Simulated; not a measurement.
## Carriers in Ta2O5

Wanted: the gap, valleys, effective masses and constant-relaxation-time transport of Ta2O5.

Program: an electronic-structure code. Level of theory: DFT PBEsol, scalar-relativistic, plane waves, PAW; PAW set soft_1. Results are calculated unless marked as measured.

## (1) The structure

The structure is monoclinic, space group C2 (No. 5). Conventional cell: a = 8.837 Å, b = 6.654 Å, c = 6.110 Å, α = 90.00°, β = 133.12°, γ = 90.00°. Nearest to Ta lie 5 O at 1.87 to 2.08 Å. O has 2 Ta at 1.93 Å nearest. O has 2 Ta at 1.90 to 1.94 Å nearest. O has 2 Ta at 1.87 to 2.08 Å nearest. Farther neighbours and most contacts between anions are not listed.

## (2) A first look on a coarse mesh

A cheap first run: it tells metal from semiconductor and sets the mesh and the occupations of what follows.

Input file input.yaml:

```yaml
crystal:
  lattice:
    - [4.418622, -3.326762, 0.0]
    - [4.418622, 3.326762, 0.0]
    - [-4.175894, 0.0, 4.459733]
  atoms:
    - { symbol: Ta, position: [0.231933, 0.205266, 0.119088] }
    - { symbol: Ta, position: [0.794734, 0.768067, 0.880912] }
    - { symbol: O, position: [0.54314, 0.45686, 0.5] }
    - { symbol: O, position: [0.497217, 0.983163, 0.968889] }
    - { symbol: O, position: [0.917923, 0.892786, 0.726311] }
    - { symbol: O, position: [0.107214, 0.082077, 0.273689] }
    - { symbol: O, position: [0.016837, 0.502783, 0.031111] }
kpoints:
  mp_grid: { grid: [4, 4, 4] }
hamiltonian:
  xc: pbesol
  pseudopotentials: { kind: paw, paw: { folder: soft_1 }, xc_functional: pbe }
scf:
  occupations: { method: gaussian, width: 0.1 }
output:
  forces: true
  stress: true
  eigenvalues: true
basis:
  ecutwfc: 600.0
```

On the command line:

```console
> dft run input.yaml --threads 4 --pin off --max-ram 16384MiB --backend cpu --events-out ev --progress --plain --runs-dir out
```

Numbers of over 12 decimals in the logs are rounded to 6 here.

The log of the run:

```text
Engine: dft, aarch64-unknown-linux-gnu
Pseudopotentials: kind: paw
Pseudopotential: Ta, paw, valence charge 13, recommended cutoff 420 eV (normal), soft_1/Ta.paw
Pseudopotential: O, paw, valence charge 6, recommended cutoff 420 eV (normal), soft_1/O.paw
Functional definition: PBEsol
  exchange = pbesol_x
  correlation = pbesol_c
Crystal: 7 atoms, lattice volume = 131.114 Å³
Basis set: ecut = 600 eV, 4377 PW (Γ), exchange–correlation on 90×90×100 points (8 copies of the dense FFT grid, shifted against one another)
Bands: 35, of which v1, the nominal top of the filled ones, is band 28 counted from 1 (27 counted from 0)
Symmetry: 2 space group operations
Space group: C2 (ITA 5), of the structure as read, at distance tolerance 5.1e-5 Å
k-points: 24 of 64 (time reversal used)
Non-local potential: Ta, projectors of the file, l = 0: 3, l = 1: 2, l = 2: 2, l = 3: 1
Non-local potential: O, projectors of the file, l = 0: 2, l = 1: 2, l = 2: 1
PAW form: soft (Blöchl's): semilocal exchange-correlation on the pseudo side does not see the compensation charge
PAW frozen core: Ta, regenerated for the run's functional, and the local potential with it (the file was generated under x = pbe(κ = 0.804, μ = 0.219515), c = pbe(β = 0.066725))
PAW frozen core: O, regenerated for the run's functional, and the local potential with it (the file was generated under x = pbe(κ = 0.804, μ = 0.219515), c = pbe(β = 0.066725))
PAW one-centre angular grid: Ta, 590 points (default); XC on 64 Gauss nodes
PAW one-centre angular grid: O, 110 points (default); XC on 64 Gauss nodes
Initial density: superposition of atomic densities (chi_scale 0.1, normalization cell, long waves kept (reshape's long-wave potential 0.01 eV rms))
Initial wavefunctions: pseudopotential atomic-orbital guess
Functional: x = pbesol(κ = 0.804, μ = 0.123457), c = pbesol(β = 0.046)
SCF iter   1: F=—  HF=-22426.475793 eV  |F-HF|=—  |Δ(HF+E_count)|=         —  Δρ=5.33e-2  dr2=3.83e0  ethr=3.10e-3  ⟨swp⟩=5.4  Hψ=3236  notcnv=0
preconditioner: auto → Resta (q_TF=auto, 2.368 Å⁻¹)  ε∞=4.2  [insulator: Δε(μ)=3.444 eV  Ē_g=11.410 eV  σ=0.100 eV  W_gap=1.00  n_scr=26 (ndim 8)  ℏωp=20.5 eV  f_vac=0.206  D(μ)=0.00/eV (n_scr^D=0)  ε∞_Penn≈4.2]
SCF iter   2: F=—  HF=-22425.738863 eV  |F-HF|=—  |Δ(HF+E_count)|=   7.37e-1  Δρ=2.97e-2  dr2=1.06e0  ethr=3.10e-3  ⟨swp⟩=2.0  Hψ=1504  notcnv=0  defer=49
SCF iter   3: F=—  HF=-22425.576232 eV  |F-HF|=—  |Δ(HF+E_count)|=   1.63e-1  Δρ=1.60e-2  dr2=4.33e-1  ethr=1.89e-3  ⟨swp⟩=2.1  Hψ=1273  notcnv=0  defer=25
automatic band count: iteration 3 solves 34 bands in place of 35: the levels show a gap, and the empty bands left out lie too high to hold charge; the band table lists the bands solved (type scf.n_extra_bands for more)
SCF iter   4: F=—  HF=-22425.502734 eV  |F-HF|=—  |Δ(HF+E_count)|=   7.35e-2  Δρ=3.82e-3  dr2=2.30e-2  ethr=7.73e-4  ⟨swp⟩=2.3  Hψ=1488  notcnv=0  defer=37
SCF iter   5: F=—  HF=-22425.523128 eV  |F-HF|=—  |Δ(HF+E_count)|=   2.04e-2  Δρ=2.04e-3  dr2=5.77e-3  ethr=4.11e-5  ⟨swp⟩=2.0  Hψ=1194  notcnv=0  defer=37
SCF iter   6: F=—  HF=-22425.524805 eV  |F-HF|=—  |Δ(HF+E_count)|=   1.68e-3  Δρ=9.83e-4  dr2=1.57e-3  ethr=1.03e-5  ⟨swp⟩=2.0  Hψ=1177  notcnv=0  defer=14
automatic band count: iteration 6 solves 33 bands in place of 34: the levels show a gap, and the empty bands left out lie too high to hold charge; the band table lists the bands solved (type scf.n_extra_bands for more)
SCF iter   7: F=—  HF=-22425.526548 eV  |F-HF|=—  |Δ(HF+E_count)|=   1.74e-3  Δρ=2.85e-4  dr2=1.31e-4  ethr=2.80e-6  ⟨swp⟩=2.0  Hψ=1138  notcnv=0  defer=14
SCF iter   8: F=—  HF=-22425.526888 eV  |F-HF|=—  |Δ(HF+E_count)|=   3.40e-4  Δρ=1.83e-4  dr2=4.40e-5  ethr=2.34e-7  ⟨swp⟩=2.0  Hψ=1236  notcnv=0  defer=14
SCF iter   9: F=—  HF=-22425.526868 eV  |F-HF|=—  |Δ(HF+E_count)|=   1.99e-5  Δρ=7.21e-5  dr2=7.35e-6  ethr=7.85e-8  ⟨swp⟩=2.0  Hψ=1224  notcnv=0  defer=14
SCF iter  10: F=—  HF=-22425.526880 eV  |F-HF|=—  |Δ(HF+E_count)|=   1.18e-5  Δρ=1.82e-5  dr2=7.03e-7  ethr=1.31e-8  ⟨swp⟩=2.0  Hψ=1094  notcnv=0  defer=14
SCF iter  11: F=-22425.526882 eV  HF=-22425.526882 eV  |F-HF|=4.59e-8  |Δ(HF+E_count)|=   1.93e-6  Δρ=5.28e-6  dr2=5.99e-8  ethr=1.79e-10  ⟨swp⟩=7.4  Hψ=3768  notcnv=0
SCF 1 converged in 11 iterations: F = -22425.526882 eV  dr2 = 5.99e-8
  greatest PAW one-centre occupation: 0.999 electrons in one spin orbital (limit 2), on the Ta atom at site 1 (counted from 0), in its partial waves of l = 0
SCF converged after 11 iterations
Free energy (F): -22425.526882 eV
Harris-Foulkes:  -22425.526882 eV  (|F-HF|=4.59e-8)
Internal energy: -22425.526882 eV  (E = F + TS)
E sigma→0 (E₀):  -22425.526882 eV
Fermi energy:    4.415328 eV
--- Per-component energies (eV) ---
  E_band       = -746.273959
  E_kinetic    = 1607.609586
  E_local      = -5501.168208  (includes V_loc(G=0)·N_el)
  E_nonlocal   = 249.834463
  E_hartree    = 2116.680552
  E_xc         = -983.217763
  E_vxc        = -909.721478  (∫ρ·V_xc dr)
  E_paw        = -17147.602108  (= ΣΔE_a)
  E_vpaw       = -426.189742  (= ΣTr[D̂ρ^β])
  E_aug_tail   = 0.001003  (compensation charges beyond the density's cutoff)
  E_ewald      = -2768.268272
  E_core_change = 0.603865  (= ΣΔE_core)
  E_smearing   = -0.000000  (= −TS)
  E_closure    = 0.000000  (closes the sum)
  Σ components = -22425.526882   (vs F -22425.526882, Δ=0.00e0)
--- Forces (eV/Å), atoms counted from 1 ---
  atom   1  Ta    -0.21096882     0.01262106     0.04402521
  atom   2  Ta     0.21096882     0.01262106    -0.04402521
  atom   3  O      0.00000000     0.19695090    -0.00000000
  atom   4  O     -0.02336370    -0.09472524     0.12444176
  atom   5  O     -0.31604416    -0.01636225     0.51042132
  atom   6  O      0.31604416    -0.01636225    -0.51042132
  atom   7  O      0.02336370    -0.09472524    -0.12444176
  max |Σ_I F_I| component: 1.80e-5 eV/Å
--- Stress (GPa, compression-positive) ---
       -5.244704       0.000000      -0.678476
        0.000000      -3.966674      -0.000000
       -0.678477      -0.000000      -4.347793
  P = ⅓ Tr σ = -4.5197 GPa (-45.197 kbar)
--- Band table (eV; the first three rows and the last of 24) ---
  k-point 0: bands = [... 24 lower, 2.0173, 2.1407, 2.7357, 2.7673, 6.3864, 6.4096, 7.7801, 7.9128, ... 1 higher]
  k-point 1: bands = [... 24 lower, 1.9681, 2.0276, 2.3393, 2.4995, 6.6250, 6.8822, 7.7311, 8.0754, ... 1 higher]
  k-point 2: bands = [... 24 lower, 1.9146, 1.9593, 2.1878, 2.3427, 6.8348, 7.3908, 7.6435, 8.0485, ... 1 higher]
  k-point 23: bands = [... 24 lower, 1.8932, 2.3742, 2.5746, 2.6307, 6.0634, 6.8110, 7.9717, 8.0403, ... 1 higher]
```

It took 4.4 s on 4 threads of Arm Neoverse V1, shared host; peak memory 0.53 GiB.

The column dr2 measures how far the density is from self-consistency, as an energy; F and HF (Harris–Foulkes) agree once it is small.

Numbers from this step:

```yaml
free_energy: -22425.5269 eV
pressure: -4.520 GPa
energy_per_atom: -3203.6467 eV
volume_per_atom: 18.73 Å³/atom
vbm_k: 0, 0, 0
cbm_k: -0.5, -0.5, -0.5
gap_on_the_ground_state_mesh: 3.296 eV
direct_gap_on_the_ground_state_mesh: 3.433 eV
```

Force by atom:

```csv
atom,x (eV/Å),y (eV/Å),z (eV/Å),size
Ta1,-0.211,0.013,0.044,0.216
Ta2,0.211,0.013,-0.044,0.216
O3,0.000,0.197,0.000,0.197
O4,-0.023,-0.095,0.124,0.158
O5,-0.316,-0.016,0.510,0.601
O6,0.316,-0.016,-0.510,0.601
O7,0.023,-0.095,-0.124,0.158
```

The cell starts stretched (-4.5 GPa), and the mesh shows a gap of 3.30 eV.

## (3) Relaxation

Band edges move by tens of meV for each per cent of volume, so cell and ions are relaxed before anything is read from the bands.

input.yaml, as its differences from that of step 2:

```diff
@@ -19,3 +19,3 @@
 scf:
-  occupations: { method: gaussian, width: 0.1 }
+  occupations: { method: gaussian, width: 0.02 }
 output:
@@ -26 +26,6 @@
   ecutwfc: 600.0
+relax:
+  adjacent_minimum: "off"
+  f_tol: 0.005
+  max_steps: 80
+  cell: { stress_tol: 0.05 }
```

The log of the run:

```text
[...]
Crystal: 7 atoms, lattice volume = 131.114 Å³
Basis set: ecut = 600 eV, 4377 PW (Γ), exchange–correlation on 90×90×100 points (8 copies of the dense FFT grid, shifted against one another)
Bands: 35, of which v1, the nominal top of the filled ones, is band 28 counted from 1 (27 counted from 0)
Symmetry: 2 space group operations
[...]
k-points: 24 of 64 (time reversal used)
[...]
SCF iter   1: F=—  HF=-22426.475914 eV  |F-HF|=—  |Δ(HF+E_count)|=         —  Δρ=5.33e-2  dr2=3.83e0  ethr=3.10e-3  ⟨swp⟩=5.7  Hψ=3220  notcnv=0
[...]
SCF iter  11: F=-22425.526882 eV  HF=-22425.526882 eV  |F-HF|=4.23e-8  |Δ(HF+E_count)|=   1.79e-6  Δρ=4.91e-6  dr2=5.30e-8  ethr=1.79e-10  ⟨swp⟩=9.8  Hψ=3998  notcnv=0
SCF 1 converged in 11 iterations: F = -22425.526882 eV  dr2 = 5.30e-8
[...]
relax step   1: F+E_penalty+E_count = -22425.52688170 eV  Δ(F+E_penalty+E_count) = +0.000e0 eV  max|allowed force component| = 5.104e-1 eV/Å  Δτ_max = 0.0000 Å  P = -4.520 GPa  Ω = 131.114 Å³  (11 SCF iters, dr2 threshold 1.00e-7 eV, accepted)
Crystal: 7 atoms, lattice volume = 126.657 Å³
Basis set: ecut = 600 eV, 4193 PW (Γ), exchange–correlation on 90×90×100 points (8 copies of the dense FFT grid, shifted against one another)
[...]
iter 1 solved again at ethr=5.08e-5 eV; its pass at ethr=3.10e-3 eV (dr2=2.85e-2 eV) is discarded
[...]
SCF iter   8: F=-22425.583181 eV  HF=-22425.583181 eV  |F-HF|=1.19e-7  |Δ(HF+E_count)|=   2.99e-6  Δρ=1.29e-5  dr2=2.24e-7  ethr=1.25e-9  ⟨swp⟩=7.4  Hψ=3442  notcnv=0
SCF 2 converged in 8 iterations: F = -22425.583181 eV  dr2 = 2.24e-7
relax step   2: F+E_penalty+E_count = -22425.58318111 eV  Δ(F+E_penalty+E_count) = -5.630e-2 eV  max|allowed force component| = 2.360e-1 eV/Å  Δτ_max = 0.0187 Å  P = +0.436 GPa  Ω = 126.657 Å³  energy of the carried Pulay correction = +2.731e-4 eV  (8 SCF iters, dr2 threshold 7.00e-7 eV, accepted)
Crystal: 7 atoms, lattice volume = 127.169 Å³
Basis set: ecut = 600 eV, 4209 PW (Γ), exchange–correlation on 90×90×100 points (8 copies of the dense FFT grid, shifted against one another)
[...]
SCF iter   6: F=-22425.588335 eV  HF=-22425.588335 eV  |F-HF|=1.94e-8  |Δ(HF+E_count)|=   3.06e-7  Δρ=1.85e-5  dr2=4.05e-7  ethr=1.25e-9  ⟨swp⟩=6.5  Hψ=3552  notcnv=0
SCF 3 converged in 6 iterations: F = -22425.588335 eV  dr2 = 4.05e-7
relax step   3: F+E_penalty+E_count = -22425.58833533 eV  Δ(F+E_penalty+E_count) = -5.154e-3 eV  max|allowed force component| = 1.619e-1 eV/Å  Δτ_max = 0.0163 Å  P = +0.348 GPa  Ω = 127.169 Å³  energy of the carried Pulay correction = +2.412e-4 eV  (6 SCF iters, dr2 threshold 7.00e-7 eV, accepted)
[...]
relax step   4: F+E_penalty+E_count = -22425.59163592 eV  Δ(F+E_penalty+E_count) = -3.301e-3 eV  max|allowed force component| = 7.317e-2 eV/Å  Δτ_max = 0.0076 Å  P = +0.082 GPa  Ω = 127.080 Å³  energy of the carried Pulay correction = +2.467e-4 eV  (5 SCF iters, dr2 threshold 7.00e-7 eV, accepted)
[...]
relax step   5: F+E_penalty+E_count = -22425.60770780 eV  Δ(F+E_penalty+E_count) = -1.607e-2 eV  max|allowed force component| = 9.255e-2 eV/Å  Δτ_max = 0.1238 Å  P = -0.062 GPa  Ω = 125.672 Å³  energy of the carried Pulay correction = +3.347e-4 eV  (8 SCF iters, dr2 threshold 3.35e-7 eV, accepted)
[...]
relax step   6: F+E_penalty+E_count = -22425.60856643 eV  Δ(F+E_penalty+E_count) = -8.586e-4 eV  max|allowed force component| = 1.062e-2 eV/Å  Δτ_max = 0.0191 Å  P = -0.002 GPa  Ω = 125.521 Å³  energy of the carried Pulay correction = +3.442e-4 eV  (6 SCF iters, dr2 threshold 5.35e-7 eV, accepted)
[...]
relax step   7: F+E_penalty+E_count = -22425.60858577 eV  Δ(F+E_penalty+E_count) = -1.934e-5 eV  max|allowed force component| = 5.761e-4 eV/Å  Δτ_max = 0.0030 Å  P = -0.001 GPa  Ω = 125.481 Å³  energy of the carried Pulay correction = +3.467e-4 eV  (7 SCF iters, dr2 threshold 7.05e-9 eV, accepted)
Basis set: ecut = 600 eV, 4173 PW (Γ), exchange–correlation on 90×90×96 points (8 copies of the dense FFT grid, shifted against one another)
[...]
SCF iter   5: F=-22425.608302 eV  HF=-22425.608302 eV  |F-HF|=6.18e-11  |Δ(HF+E_count)|=  5.64e-10  Δρ=1.62e-7  dr2=3.61e-11  ethr=1.00e-12  ⟨swp⟩=5.0  Hψ=3008  notcnv=0
SCF 8 converged in 5 iterations: F = -22425.608302 eV  dr2 = 3.61e-11
relax step   8: F+E_penalty+E_count = -22425.60830221 eV  Δ(F+E_penalty+E_count) = +2.836e-4 eV  max|allowed force component| = 6.773e-4 eV/Å  Δτ_max = 0.0000 Å  P = -0.002 GPa  Ω = 125.481 Å³  stress off target by 5.71e-3 GPa  SCF on the basis re-selected at this cell (its energy is not comparable with the rows above)  (5 SCF iters)
basis re-selected at this cell: Δ(F+E_penalty+E_count) = +2.836e-4 eV, ΔP = -0.001 GPa vs the last step (what re-selecting the basis moved, of the pressure what is left beyond the Pulay correction that the steps carried, after the strain that the cell walked since its last selection, with what the two solves' SCF thresholds leave and, on support functions, any second-order correction that the steps lacked; it is no measure of the basis error at this ecutwfc). The dense FFT grid was sized anew with the basis: this SCF ran on 45×45×48 points, the steps before it on 45×45×50, so part of this shift can come from that change (see relax.cell in the input reference). [rest of the remark cut]
SCF converged after 5 iterations
Free energy (F): -22425.608302 eV
[...]
Internal energy: -22425.608302 eV  (E = F + TS)
E sigma→0 (E₀):  -22425.608302 eV
Fermi energy:    4.899833 eV
[...]
--- Forces (eV/Å), atoms counted from 1 ---
  atom   1  Ta     0.00003987    -0.00013947    -0.00041612
  atom   2  Ta    -0.00003987    -0.00013947     0.00041612
  atom   3  O     -0.00000000     0.00034289    -0.00000000
  atom   4  O     -0.00012722     0.00001450     0.00032331
  atom   5  O      0.00067731    -0.00004815    -0.00028232
  atom   6  O     -0.00067731    -0.00004815     0.00028232
  atom   7  O      0.00012722     0.00001450    -0.00032331
  max |Σ_I F_I| component: 3.34e-6 eV/Å
--- Stress (GPa, compression-positive) ---
       -0.001291       0.000000       0.004094
        0.000000      -0.005708      -0.000000
        0.004094      -0.000000       0.000354
  P = ⅓ Tr σ = -0.0022 GPa (-0.022 kbar)
--- Band table (eV; the first three rows and the last of 24) ---
  k-point 0: bands = [... 24 lower, 2.4144, 2.5845, 3.1241, 3.2815, 6.8447, 6.9921, 8.3059, 8.5051, ... 3 higher]
  k-point 1: bands = [... 24 lower, 2.3076, 2.4634, 2.7609, 2.8612, 7.1852, 7.4410, 8.3709, 8.6489, ... 3 higher]
  k-point 2: bands = [... 24 lower, 2.2207, 2.3165, 2.6105, 2.7186, 7.3627, 8.0529, 8.2614, 8.6683, ... 3 higher]
  k-point 23: bands = [... 24 lower, 2.1719, 2.7788, 3.0125, 3.1276, 6.5182, 7.4333, 8.5856, 8.8312, ... 3 higher]
--- Relaxed structure (7 steps of the walk, 7 accepted, 1 SCFs on fresh bases) ---
  F+E_penalty+E_count = -22425.60830221 eV   max|allowed force component| = 6.773e-4 eV/Å   (the final SCF, on the basis selected at the relaxed cell)
  cell:  # Å, volume = 125.4810 Å³
    - [4.280891, -3.349581, 0.094989]
    - [4.280891, 3.349581, 0.094989]
    - [-3.949856, 0, 4.287813]
  atoms:
    - { symbol: Ta, position: [0.234522, 0.203398, 0.119227] }
    - { symbol: Ta, position: [0.796602, 0.765478, 0.880773] }
    - { symbol: O, position: [0.515674, 0.484326, 0.500000] }
    - { symbol: O, position: [0.515503, 0.984417, 0.999881] }
    - { symbol: O, position: [0.925146, 0.894033, 0.721663] }
    - { symbol: O, position: [0.105967, 0.074854, 0.278337] }
    - { symbol: O, position: [0.015583, 0.484497, 0.000119254] }
```

Run time: 33 s. Hardware: 4 threads; peak memory 0.59 GiB.

The steps of the relaxation:

```csv
step,energy less that of the first step (eV),largest force component (eV/Å),pressure (GPa),volume (Å³)
1,0.0000,0.5104,-4.52,131.11
2,-0.0563,0.2360,0.44,126.66
3,-0.0615,0.1619,0.35,127.17
4,-0.0648,0.0732,0.08,127.08
5,-0.0808,0.0926,-0.06,125.67
6,-0.0817,0.0106,0.00,125.52
7,-0.0817,0.0006,0.00,125.48
8*,-0.0814,0.0007,0.00,125.48
```

Relaxation steps marked * repeat the geometry before them on a plane-wave basis chosen anew for their cell, so energy and pressure can jump there.

The run keeps the 2 symmetry operations that it works with, so distortions that break them were not tested.

| cell as run | before | after | change |
| --- | --- | --- | --- |
| a (Å) | 5.531 | 5.436 | -1.7 % |
| b (Å) | 5.531 | 5.436 | -1.7 % |
| c (Å) | 6.110 | 5.830 | -4.6 % |
| α (°) | 123.10 | 121.38 | -1.4 % |
| β (°) | 123.10 | 121.38 | -1.4 % |
| γ (°) | 73.95 | 76.07 | +2.9 % |
| volume (Å³/atom) | 18.73 | 17.93 | -4.3 % |

The atoms that moved most (Å, as changes of fractional coordinates times the final cell):

| atom | dx | dy | dz | length |
| --- | --- | --- | --- | --- |
| O3 | 0.000 | 0.184 | 0.000 | 0.184 |
| O7 | 0.039 | -0.057 | -0.135 | 0.151 |
| O4 | -0.039 | -0.057 | 0.135 | 0.151 |
| O5 | 0.055 | -0.020 | -0.019 | 0.061 |
| O6 | -0.055 | -0.020 | 0.019 | 0.061 |
| Ta1 | 0.003 | -0.015 | 0.001 | 0.015 |
| Ta2 | -0.003 | -0.015 | -0.001 | 0.015 |

Numbers from this step:

* free energy: -22425.6083 eV
* pressure: -0.002215 GPa
* energy per atom: -3203.6583 eV
* volume per atom: 17.93 Å³/atom
* gap on the ground-state mesh: 3.237 eV
* direct gap on the ground-state mesh: 3.391 eV

The relaxation ends with a largest force component of 6.8e-4 eV/Å and a pressure of 0.00 GPa.

## (4) Tight relaxation

The runs that follow take small differences, which need a base closer to rest than an ordinary relaxation gives.

input.yaml, the sections that differ from step 3:

```yaml
crystal:
  lattice:
    - [4.2808910003, -3.3495811676, 0.0949886987]
    - [4.2808910003, 3.3495811676, 0.0949886987]
    - [-3.9498564957, 0.0, 4.2878130745]
  atoms:
    - { symbol: Ta, position: [0.2345224817, 0.2033982403, 0.1192270176] }
    - { symbol: Ta, position: [0.7966017597, 0.7654775183, 0.8807729824] }
    - { symbol: O, position: [0.5156742795, 0.4843257205, 0.5] }
    - { symbol: O, position: [0.5155034576, 0.9844165785, 0.9998807464] }
    - { symbol: O, position: [0.9251457581, 0.8940331581, 0.721663457] }
    - { symbol: O, position: [0.1059668419, 0.0748542419, 0.278336543] }
    - { symbol: O, position: [0.0155834215, 0.4844965424, 0.0001192536] }
scf:
  occupations: { method: fixed }
relax:
  adjacent_minimum: "off"
  f_tol: 0.001
  max_steps: 60
  cell: { stress_tol: 0.01 }
# kpoints, hamiltonian, output, basis: as in step 3
```

The log of the run:

```text
[...]
Crystal: 7 atoms, lattice volume = 125.481 Å³
Basis set: ecut = 600 eV, 4173 PW (Γ), exchange–correlation on 90×90×96 points (8 copies of the dense FFT grid, shifted against one another)
Bands: 35, of which v1, the nominal top of the filled ones, is band 28 counted from 1 (27 counted from 0)
Symmetry: 2 space group operations
[...]
k-points: 24 of 64 (time reversal used)
[...]
atoms:
    - { symbol: Ta, position: [0.234522, 0.2033982403, 0.119227] }
    - { symbol: Ta, position: [0.796602, 0.7654775183, 0.8807729824] }
    - { symbol: O, position: [0.5156742795, 0.4843257205, 0.5] }
    - { symbol: O, position: [0.5155034576, 0.9844165785, 0.9998807464] }
    - { symbol: O, position: [0.925146, 0.8940331581, 0.721663] }
    - { symbol: O, position: [0.105967, 0.074854, 0.278337] }
    - { symbol: O, position: [0.015583, 0.484497, 0.000119254] }
[key lines of the parts left out:]
SCF converged after 7 iterations
Free energy (F): -22425.608302 eV
Fermi energy:    3.281452 eV
P = ⅓ Tr σ = -0.0022 GPa (-0.022 kbar)
```

Run time: 9.5 s. Hardware: 4 threads; peak memory 0.56 GiB; 36 s of CPU time.

Little changed from the start: no atom moved by 0.005 Å and no cell edge by 0.1 %.

This step gave:

| Item | Value |
| --- | --- |
| pressure | -0.002218 GPa |

(Part 1 of 3 ends here.)

[Launcher and loader lines and one remark on files are left out of these logs.]

[Logs are printed without paths, hosts, clocks, repeated set-up lines and the standing remarks that a program may print on its own settings, such as how far it seeks lower states.]

[Hosts, paths, dates, database ids (printed as entryN), source tags and the programs' standing remarks are cut or masked in the printed files.]
